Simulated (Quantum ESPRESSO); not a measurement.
**Ti K-edge XANES of CaTiO3 (perovskite at 1598 K, I4/mcm)**

Aim: the near-edge shape at the Ti K edge of CaTiO3 (perovskite at 1598 K, I4/mcm), and what the core hole does to it.

Program: Quantum ESPRESSO 7.5. Level of theory: X-ray absorption near-edge structure, plane-wave PAW PBEsol, one-electron final states by a Lanczos continued fraction. Results are calculated unless marked as measured.

Report form: the programs' logs are mostly left out.

### Step 1. Set-up

Symmetry: I4/mcm, No. 140, tetragonal system. The conventional cell has a = 5.498 Å, b = 5.498 Å, c = 7.783 Å, α = 90.00°, β = 90.00°, γ = 90.00°. Ti has 6 O at 1.95 Å nearest. Nearest to Ca lie 12 O at 2.63 to 2.87 Å. O has 2 Ti at 1.95 Å and 4 Ca at 2.63 to 2.87 Å nearest. Nearest to O lie 2 Ti at 1.95 Å and 4 Ca at 2.75 Å. Farther neighbours and most contacts between anions are not listed.

### Step 2. Ground state of the crystal

A plain self-consistent run shows whether there is a gap, which decides the set-up of the core-hole run.

The PAW data sets are made with ld1.x, with reconstruction data.

The input, scf.in:

```
&control
   calculation='scf', prefix='x', pseudo_dir='../pp', outdir='tmp', tprnfor=.true.
/
&system
   ibrav=0, nat=10, ntyp=4, nbnd=39
   ecutwfc=47, ecutrho=360
   occupations='smearing', smearing='mv', degauss=0.015
/
&electrons
   conv_thr=1.0e-07, electron_maxstep=120
   mixing_beta=0.5
/
ATOMIC_SPECIES
Ti3 1.0 Ti.pbesol-nx-kjpaw.UPF
Ti 1.0 Ti.pbesol-nx-kjpaw.UPF
Ca 1.0 Ca.pbesol-spn-kjpaw.UPF
O 1.0 O.pbesol-n-kjpaw.UPF
CELL_PARAMETERS angstrom
  -2.74920000 2.74920000 3.89140000
  2.74920000 -2.74920000 3.89140000
  2.74920000 2.74920000 -3.89140000
ATOMIC_POSITIONS crystal
Ti3  0.50000000 0.50000000 0.00000000
Ti   0.00000000 0.00000000 0.00000000
Ca   0.25000000 0.75000000 0.50000000
Ca   0.75000000 0.25000000 0.50000000
O    0.77160000 0.72840000 0.50000000
O    0.27160000 0.77160000 0.04320000
O    0.22840000 0.27160000 0.50000000
O    0.72840000 0.22840000 0.95680000
O    0.75000000 0.75000000 0.00000000
O    0.25000000 0.25000000 0.00000000
K_POINTS automatic
7 7 7 0 0 0
```

The run is started by

```console
> OMP_NUM_THREADS=1 mpirun --oversubscribe --bind-to none -np 4 pw.x -nk 4 -in scf.in > scf.out
```

The job ended after 3 min (4 MPI ranks of Arm Neoverse V1, shared host; peak memory 0.23 GiB).

Absorbing atoms carry a label of their own (element plus a letter or digit), as the spectrum program needs them as separate species.

The mesh shows a gap of 1.83 eV, so the hole is first treated in a charged cell, without the excited electron.

### Step 3. Spectrum without a core hole, Ti atom 1

This cheap baseline ignores the attraction of the hole: it shows the absorber's empty states as they are in the ground state.

The absorber has 6 O at 1.95 Å (octahedral, site symmetry 4/m).

The input, xspectra.in:

```
&input_xspectra
   calculation='xanes_dipole', edge='K'
   prefix='x', outdir='tmp', xiabs=1, xe0=8.252
   xonly_plot=.false., x_save_file='xanes.sav'
   xniter=3000, xcheck_conv=20, xerror=0.005
   xcoordcrys=.false., xepsilon(1)=1, xepsilon(2)=0, xepsilon(3)=0
/
&plot
   xnepoint=413, xemin=-10, xemax=45, terminator=.true., cut_occ_states=.true.
   xgamma=0.4
/
&pseudos
   filecore='../Ti.wfc'
/
&cut_occ
   cut_desmooth=0.1, cut_stepl=0.05, cut_stepu=0.05, cut_ierror=1e-5
/
5 5 5 0 0 0
```

The run is started by

```console
> OMP_NUM_THREADS=1 mpirun --oversubscribe --bind-to none -np 4 xspectra.x -nk 4 -in xspectra.in > xspectra.out
```

Elapsed: 2.8 min, on 4 MPI ranks; peak memory 0.15 GiB; 11 min of CPU time.

The Ti K spectrum, Ti atom 1, no core hole (energy from the lowest empty level; intensity scaled to a mean of 1 over the first 20 eV; the points at xe0, where the cut of filled states can leave a spike, are interpolated; polarised curves are means over the symmetry-equivalent atoms):

| E (eV) | isotropic | ε ⊥ c | ε ∥ c |
| --- | --- | --- | --- |
| -2.00 | 0.02 | 0.02 | 0.02 |
| -1.25 | 0.03 | 0.03 | 0.03 |
| -0.50 | 0.03 | 0.03 | 0.03 |
| 0.25 | 0.04 | 0.04 | 0.04 |
| 1.00 | 0.06 | 0.06 | 0.05 |
| 1.75 | 0.10 | 0.11 | 0.09 |
| 2.50 | 0.13 | 0.13 | 0.13 |
| 3.25 | 0.25 | 0.25 | 0.26 |
| 4.00 | 0.43 | 0.43 | 0.44 |
| 4.75 | 0.39 | 0.39 | 0.40 |
| 5.50 | 0.34 | 0.34 | 0.35 |
| 6.25 | 0.22 | 0.22 | 0.23 |
| 7.00 | 0.13 | 0.13 | 0.13 |
| 7.75 | 0.13 | 0.13 | 0.13 |
| 8.50 | 0.16 | 0.16 | 0.16 |
| 9.25 | 0.27 | 0.27 | 0.26 |
| 10.00 | 0.34 | 0.35 | 0.32 |
| 10.75 | 0.34 | 0.35 | 0.32 |
| 11.50 | 0.39 | 0.40 | 0.38 |
| 12.25 | 0.59 | 0.59 | 0.58 |
| 13.00 | 1.27 | 1.28 | 1.25 |
| 13.75 | 4.01 | 3.97 | 4.08 |
| 14.50 | 4.00 | 4.04 | 3.92 |
| 15.25 | 3.19 | 3.20 | 3.16 |
| 16.00 | 2.19 | 2.21 | 2.17 |
| 16.75 | 2.05 | 2.05 | 2.06 |
| 17.50 | 1.76 | 1.85 | 1.60 |
| 18.25 | 1.68 | 1.68 | 1.67 |
| 19.00 | 1.13 | 1.17 | 1.04 |
| 19.75 | 1.50 | 1.65 | 1.21 |
| 20.50 | 2.41 | 2.65 | 1.94 |
| 21.25 | 3.26 | 3.46 | 2.85 |
| 22.00 | 3.89 | 3.42 | 4.82 |
| 22.75 | 4.64 | 4.00 | 5.92 |
| 23.50 | 4.27 | 4.18 | 4.45 |
| 24.25 | 3.41 | 3.73 | 2.78 |
| 25.00 | 2.58 | 2.66 | 2.44 |
| 25.75 | 2.77 | 2.76 | 2.78 |
| 26.50 | 2.09 | 2.13 | 2.00 |
| 27.25 | 1.86 | 1.76 | 2.06 |
| 28.00 | 2.24 | 2.23 | 2.27 |
| 28.75 | 2.50 | 2.47 | 2.54 |
| 29.50 | 3.01 | 3.13 | 2.78 |
| 30.25 | 3.77 | 3.87 | 3.58 |
| 31.00 | 3.05 | 3.05 | 3.05 |
| 31.75 | 2.18 | 2.14 | 2.27 |

Main maxima below 30 eV (height): 4.2 eV (0.44), 13.9 eV (4.29), 22.7 eV (4.66) and 25.7 eV (2.79). A K edge sees empty p states. The first eV above the zero hold little dipole weight, as the lowest empty bands are of d character; the main edge, of 4p character, rises through 0.6 near 12 eV above the zero.

### Step 4. Another broadening

The final state's lifetime shortens with energy, so measured features broaden above the edge; the saved Lanczos coefficients are redrawn with a width that grows.

The input, xspectra_plot.in:

```
&input_xspectra
   calculation='xanes_dipole', edge='K'
   prefix='x', outdir='tmp', xiabs=1, xe0=8.252
   xonly_plot=.true., x_save_file='xanes.sav'
   xniter=3000, xcheck_conv=20, xerror=0.005
   xcoordcrys=.false., xepsilon(1)=1, xepsilon(2)=0, xepsilon(3)=0
/
&plot
   xnepoint=413, xemin=-10, xemax=45, terminator=.true., cut_occ_states=.true.
   gamma_mode='variable', gamma_energy(1)=4, gamma_energy(2)=25, gamma_value(1)=0.47, gamma_value(2)=4
/
&pseudos
   filecore='../Ti.wfc'
/
&cut_occ
   cut_desmooth=0.1, cut_stepl=0.05, cut_stepu=0.05, cut_ierror=1e-5
/
5 5 5 0 0 0
```

The run is started by

```console
> OMP_NUM_THREADS=1 xspectra.x -in xspectra_plot.in > xspectra_plot.out
```

Wall time 4.1 s (1 MPI rank); peak memory 0.05 GiB.

With a Lorentzian half width 0.47 eV up to 4 eV, rising linearly to 4 eV at 25 eV (counted from xe0, 0.9 eV below the zero used here), the maxima are 4.2 eV (0.40), 14.8 eV (2.13) and 23.0 eV (2.51).

### Step 5. Reference energy of the cell

The photon energy needs a difference of total energies, so the cell and mesh of the coming hole run are first run without a hole.

The input, scf.in:

```
&control
   calculation='scf', prefix='x', pseudo_dir='../pp', outdir='tmp', tprnfor=.true.
/
&system
   ibrav=0, nat=10, ntyp=3, nbnd=36
   ecutwfc=47, ecutrho=360
   occupations='fixed'
/
&electrons
   conv_thr=1.0e-07, electron_maxstep=120
   mixing_beta=0.5
/
ATOMIC_SPECIES
Ti 1.0 Ti.pbesol-nx-kjpaw.UPF
Ca 1.0 Ca.pbesol-spn-kjpaw.UPF
O 1.0 O.pbesol-n-kjpaw.UPF
CELL_PARAMETERS angstrom
  -5.49840000 0.00000000 0.00000000
  0.00000000 5.49840000 0.00000000
  2.74920000 -2.74920000 -3.89140000
ATOMIC_POSITIONS crystal
Ti   0.50000000 0.50000000 0.00000000
Ti   0.00000000 0.00000000 0.00000000
Ca   0.25000000 0.75000000 0.50000000
Ca   0.75000000 0.25000000 0.50000000
O    0.27160000 0.77160000 0.00000000
O    0.22840000 0.27160000 0.00000000
O    0.72840000 0.22840000 0.00000000
O    0.77160000 0.72840000 0.00000000
O    0.25000000 0.25000000 0.50000000
O    0.75000000 0.75000000 0.50000000
K_POINTS automatic
5 5 5 0 0 0
```

The run is started by

```console
> OMP_NUM_THREADS=1 mpirun --oversubscribe --bind-to none -np 4 pw.x -nk 4 -in scf.in > scf.out
```

Wall time 96 s (4 MPI ranks); peak memory 0.2 GiB.

Reference energy: -95664.426 eV with the cores included.

### Step 6. The atom with a core hole

The final state has one core electron fewer, so a PAW data set is made for an atom with that hole.

The input, Ti.pbesol-nx-kjpaw-1sch.ld1.in:

```
&input
   title='Ti', zed=22., rel=1, iswitch=3, dft='PBESOL',
   config='1s1 2s2 2p6 3s2 3p6 4s2 4p0 3d3'
/
&inputp
   file_pseudopw='Ti.pbesol-nx-kjpaw-1sch.UPF', author='',
   lpaw=.true.,
   pseudotype=3,
   lloc=-1,
   rcloc=2.55,
   which_augfun='PSQ',
   rmatch_augfun_nc=.true.,
   nlcc=.true.,
   new_core_ps=.true.,
   rcore=1.3,
   tm=.true.,
   zval=5,
   lgipaw_reconstruction=.true., use_paw_as_gipaw=.true.
/
6
4S  1  0  2.00  0.00  2.00  2.75  0.0
4S  1  0  0.00  3.00  2.00  2.75  0.0
4P  2  1  0.00  0.00  2.00  2.75  0.0
4P  2  1  0.00  3.00  2.00  2.75  0.0
3D  3  2  3.00  0.00  1.20  2.30  0.0
3D  3  2  0.00  0.30  1.20  2.30  0.0
```

The run is started by

```console
> ld1.x < Ti.pbesol-nx-kjpaw-1sch.ld1.in > Ti.pbesol-nx-kjpaw-1sch.ld1.out
```

The job ended after 0.81 s (1 MPI rank; peak memory 0.13 GiB).

Removing the core electron and adding it to the valence shell costs the free atom 4979.2 eV.

### Step 7. Cell with FCH, Ti atom 1

The holes are 5.5 Å apart. The excited electron is left out and a uniform background balances the charge.

scf.in: that of step 5 with these lines changed.

```diff
@@ -4,5 +4,6 @@
 &system
-   ibrav=0, nat=10, ntyp=3, nbnd=36
+   ibrav=0, nat=10, ntyp=4, nbnd=36
    ecutwfc=47, ecutrho=360
    occupations='fixed'
+   tot_charge=1
 /
@@ -13,2 +14,3 @@
 ATOMIC_SPECIES
+Ti0 1.0 Ti.pbesol-nx-kjpaw-1sch.UPF
 Ti 1.0 Ti.pbesol-nx-kjpaw.UPF
@@ -21,3 +23,3 @@
 ATOMIC_POSITIONS crystal
-Ti   0.50000000 0.50000000 0.00000000
+Ti0  0.50000000 0.50000000 0.00000000
 Ti   0.00000000 0.00000000 0.00000000
```

The run is started by

```console
> OMP_NUM_THREADS=1 mpirun --oversubscribe --bind-to none -np 4 pw.x -nk 4 -in scf.in > scf.out
```

It took 1.7 min on 4 MPI ranks; peak memory 0.21 GiB; 6.8 min of CPU time.

Energy with the hole: -90693.158 eV, cores included.

### Step 8. Spectrum with FCH, Ti atom 1

The Lanczos recursion gives the spectrum without computing empty bands; each polarisation needs a run of its own on the full k mesh. xe0 is set between filled and empty states, and states below it are cut. The file of filecore holds the core orbital, taken from the hole-free data set.

xspectra.in: that of step 3 with these lines changed.

```diff
@@ -2,3 +2,3 @@
    calculation='xanes_dipole', edge='K'
-   prefix='x', outdir='tmp', xiabs=1, xe0=8.252
+   prefix='x', outdir='tmp', xiabs=1, xe0=7.4158
    xonly_plot=.false., x_save_file='xanes.sav'
```

xspectra_1.in, as its differences from xspectra.in of step 8:

```diff
@@ -5,3 +5,3 @@
    xniter=3000, xcheck_conv=20, xerror=0.005
-   xcoordcrys=.false., xepsilon(1)=1, xepsilon(2)=0, xepsilon(3)=0
+   xcoordcrys=.false., xepsilon(1)=0, xepsilon(2)=0, xepsilon(3)=1
 /
```

The run is started by

```console
> OMP_NUM_THREADS=1 mpirun --oversubscribe --bind-to none -np 4 xspectra.x -nk 4 -in xspectra.in > xspectra.out
```

Run time: 2.8 min. Hardware: 4 MPI ranks; peak memory 0.15 GiB; 11 min of CPU time.

The Ti K spectrum, Ti atom 1, full core hole (charged cell) (energy from the lowest empty level; intensity scaled to a mean of 1 over the first 20 eV; the points at xe0, where the cut of filled states can leave a spike, are interpolated; polarised curves are means over the symmetry-equivalent atoms):

| E (eV) | isotropic | ε ⊥ c | ε ∥ c |
| --- | --- | --- | --- |
| -2.0 | 0.02 | 0.02 | 0.02 |
| -1.0 | 0.02 | 0.02 | 0.02 |
| 0.0 | 0.03 | 0.03 | 0.03 |
| 1.0 | 0.04 | 0.04 | 0.04 |
| 2.0 | 0.06 | 0.07 | 0.06 |
| 3.0 | 0.14 | 0.15 | 0.14 |
| 4.0 | 0.09 | 0.09 | 0.09 |
| 5.0 | 0.19 | 0.20 | 0.19 |
| 6.0 | 0.63 | 0.62 | 0.66 |
| 7.0 | 0.21 | 0.21 | 0.21 |
| 8.0 | 0.11 | 0.11 | 0.11 |
| 9.0 | 0.13 | 0.13 | 0.13 |
| 10.0 | 0.18 | 0.18 | 0.17 |
| 11.0 | 0.34 | 0.35 | 0.33 |
| 12.0 | 0.45 | 0.46 | 0.42 |
| 13.0 | 0.50 | 0.51 | 0.48 |
| 14.0 | 0.98 | 0.99 | 0.96 |
| 15.0 | 3.97 | 3.91 | 4.09 |
| 16.0 | 4.81 | 4.87 | 4.67 |
| 17.0 | 2.70 | 2.70 | 2.69 |
| 18.0 | 2.05 | 2.03 | 2.11 |
| 19.0 | 1.80 | 1.86 | 1.67 |
| 20.0 | 1.29 | 1.31 | 1.26 |
| 21.0 | 1.51 | 1.66 | 1.23 |
| 22.0 | 2.83 | 3.00 | 2.47 |
| 23.0 | 4.13 | 3.93 | 4.55 |
| 24.0 | 4.56 | 3.86 | 5.96 |
| 25.0 | 3.66 | 3.89 | 3.21 |
| 26.0 | 2.27 | 2.51 | 1.79 |
| 27.0 | 2.35 | 2.39 | 2.27 |
| 28.0 | 1.85 | 1.86 | 1.83 |
| 29.0 | 1.73 | 1.76 | 1.68 |
| 30.0 | 2.34 | 2.36 | 2.29 |
| 31.0 | 3.11 | 3.21 | 2.92 |
| 32.0 | 3.22 | 3.22 | 3.22 |

Main maxima below 30 eV (height): 5.9 eV (0.66), 15.5 eV (5.02), 23.8 eV (4.66) and 27.0 eV (2.35). A K edge sees empty p states. The first eV above the zero hold little dipole weight, as the lowest empty bands are of d character; the main edge, of 4p character, rises through 0.6 near 13 eV above the zero.

The hole costs E(hole) − E(ground) = 4971.27 eV, and the lowest empty level of the hole cell lies at 7.70 eV, which puts the zero at 4978.97 eV. One term is added: -22.82 eV, since the hole is spin-paired here and a spin-polarised one costs that much less in the free atom (computed apart). The photon energy is then 4956.15 eV. The tabulated edge of the element is 4966 eV. The functional and the charged cell's background leave an error in such absolute values: in the free atom PBEsol prices this hole 6.2 eV below PBE (computed apart), and PBE is itself good to a few eV.

### Step 9. Another broadening

xspectra_plot.in: that of step 4 with these lines changed.

```diff
@@ -2,3 +2,3 @@
    calculation='xanes_dipole', edge='K'
-   prefix='x', outdir='tmp', xiabs=1, xe0=8.252
+   prefix='x', outdir='tmp', xiabs=1, xe0=7.4158
    xonly_plot=.true., x_save_file='xanes.sav'
```

The run is started by

```console
> OMP_NUM_THREADS=1 xspectra.x -in xspectra_plot.in > xspectra_plot.out
```

The job ended after 4.1 s (1 MPI rank; peak memory 0.05 GiB).

With a Lorentzian half width 0.47 eV up to 4 eV, rising linearly to 4 eV at 25 eV (counted from xe0, 0.3 eV below the zero used here), the maxima are 5.9 eV (0.49), 16.1 eV (2.48) and 23.6 eV (2.63).

### Step 10. Cell with XCH, Ti atom 1

The holes are 5.5 Å apart. The excited electron is kept in the cell, where it fills the lowest empty states and screens the hole.

Changed against the first core-hole run: core hole to XCH.

scf.in: that of step 7 with these lines changed.

```diff
@@ -4,6 +4,5 @@
 &system
-   ibrav=0, nat=10, ntyp=4, nbnd=36
+   ibrav=0, nat=10, ntyp=4, nbnd=40
    ecutwfc=47, ecutrho=360
-   occupations='fixed'
-   tot_charge=1
+   occupations='smearing', smearing='gaussian', degauss=0.003
 /
```

The run is started by

```console
> OMP_NUM_THREADS=1 mpirun --oversubscribe --bind-to none -np 4 pw.x -nk 4 -in scf.in > scf.out
```

Wall time 1.7 min (4 MPI ranks); peak memory 0.21 GiB.

Energy with the hole: -90684.763 eV, cores included.

### Step 11. Excitation energy, Ti atom 1

With the excited electron kept in the cell the system stays neutral, and the energy difference is an excitation energy by itself. In a small cell that electron takes up a good share of the lowest empty band, or all of one, which shifts the value from the true onset.

The total-energy difference is 4979.66 eV. With the free-atom term of -22.82 eV for this edge, the photon energy is 4956.84 eV.

### Step 12. The atom with a core hole

The transition-state run needs a data set with half a core electron removed.

The input, Ti.pbesol-nx-kjpaw-1shch.ld1.in:

```
&input
   title='Ti', zed=22., rel=1, iswitch=3, dft='PBESOL',
   config='1s1.5 2s2 2p6 3s2 3p6 4s2 4p0 3d2.5'
/
&inputp
   file_pseudopw='Ti.pbesol-nx-kjpaw-1shch.UPF', author='',
   lpaw=.true.,
   pseudotype=3,
   lloc=-1,
   rcloc=2.55,
   which_augfun='PSQ',
   rmatch_augfun_nc=.true.,
   nlcc=.true.,
   new_core_ps=.true.,
   rcore=1.3,
   tm=.true.,
   zval=4.5,
   lgipaw_reconstruction=.true., use_paw_as_gipaw=.true.
/
6
4S  1  0  2.00  0.00  2.00  2.75  0.0
4S  1  0  0.00  3.00  2.00  2.75  0.0
4P  2  1  0.00  0.00  2.00  2.75  0.0
4P  2  1  0.00  3.00  2.00  2.75  0.0
3D  3  2  2.50  0.00  1.20  2.30  0.0
3D  3  2  0.00  0.30  1.20  2.30  0.0
```

The run is started by

```console
> ld1.x < Ti.pbesol-nx-kjpaw-1shch.ld1.in > Ti.pbesol-nx-kjpaw-1shch.ld1.out
```

It took 0.8 s on 1 MPI rank; peak memory 0.13 GiB.

(Continued in part 2 of 2.)

[Logs are printed without paths, hosts, clocks, repeated set-up lines and the standing remarks that a program may print on its own settings, such as how far it seeks lower states.]

[Hosts, paths, dates, database ids (printed as entryN), source tags and the programs' standing remarks are cut or masked in the printed files.]

[Lists of maxima count a maximum above −3 eV only where it reaches 4 % of the highest in the window and stands out from its surroundings by 2 % of it (1.5 % where it reaches 55 %); shoulders and weaker maxima are passed over, and of the rest the first, up to two pre-edge ones and the few strongest are named.]
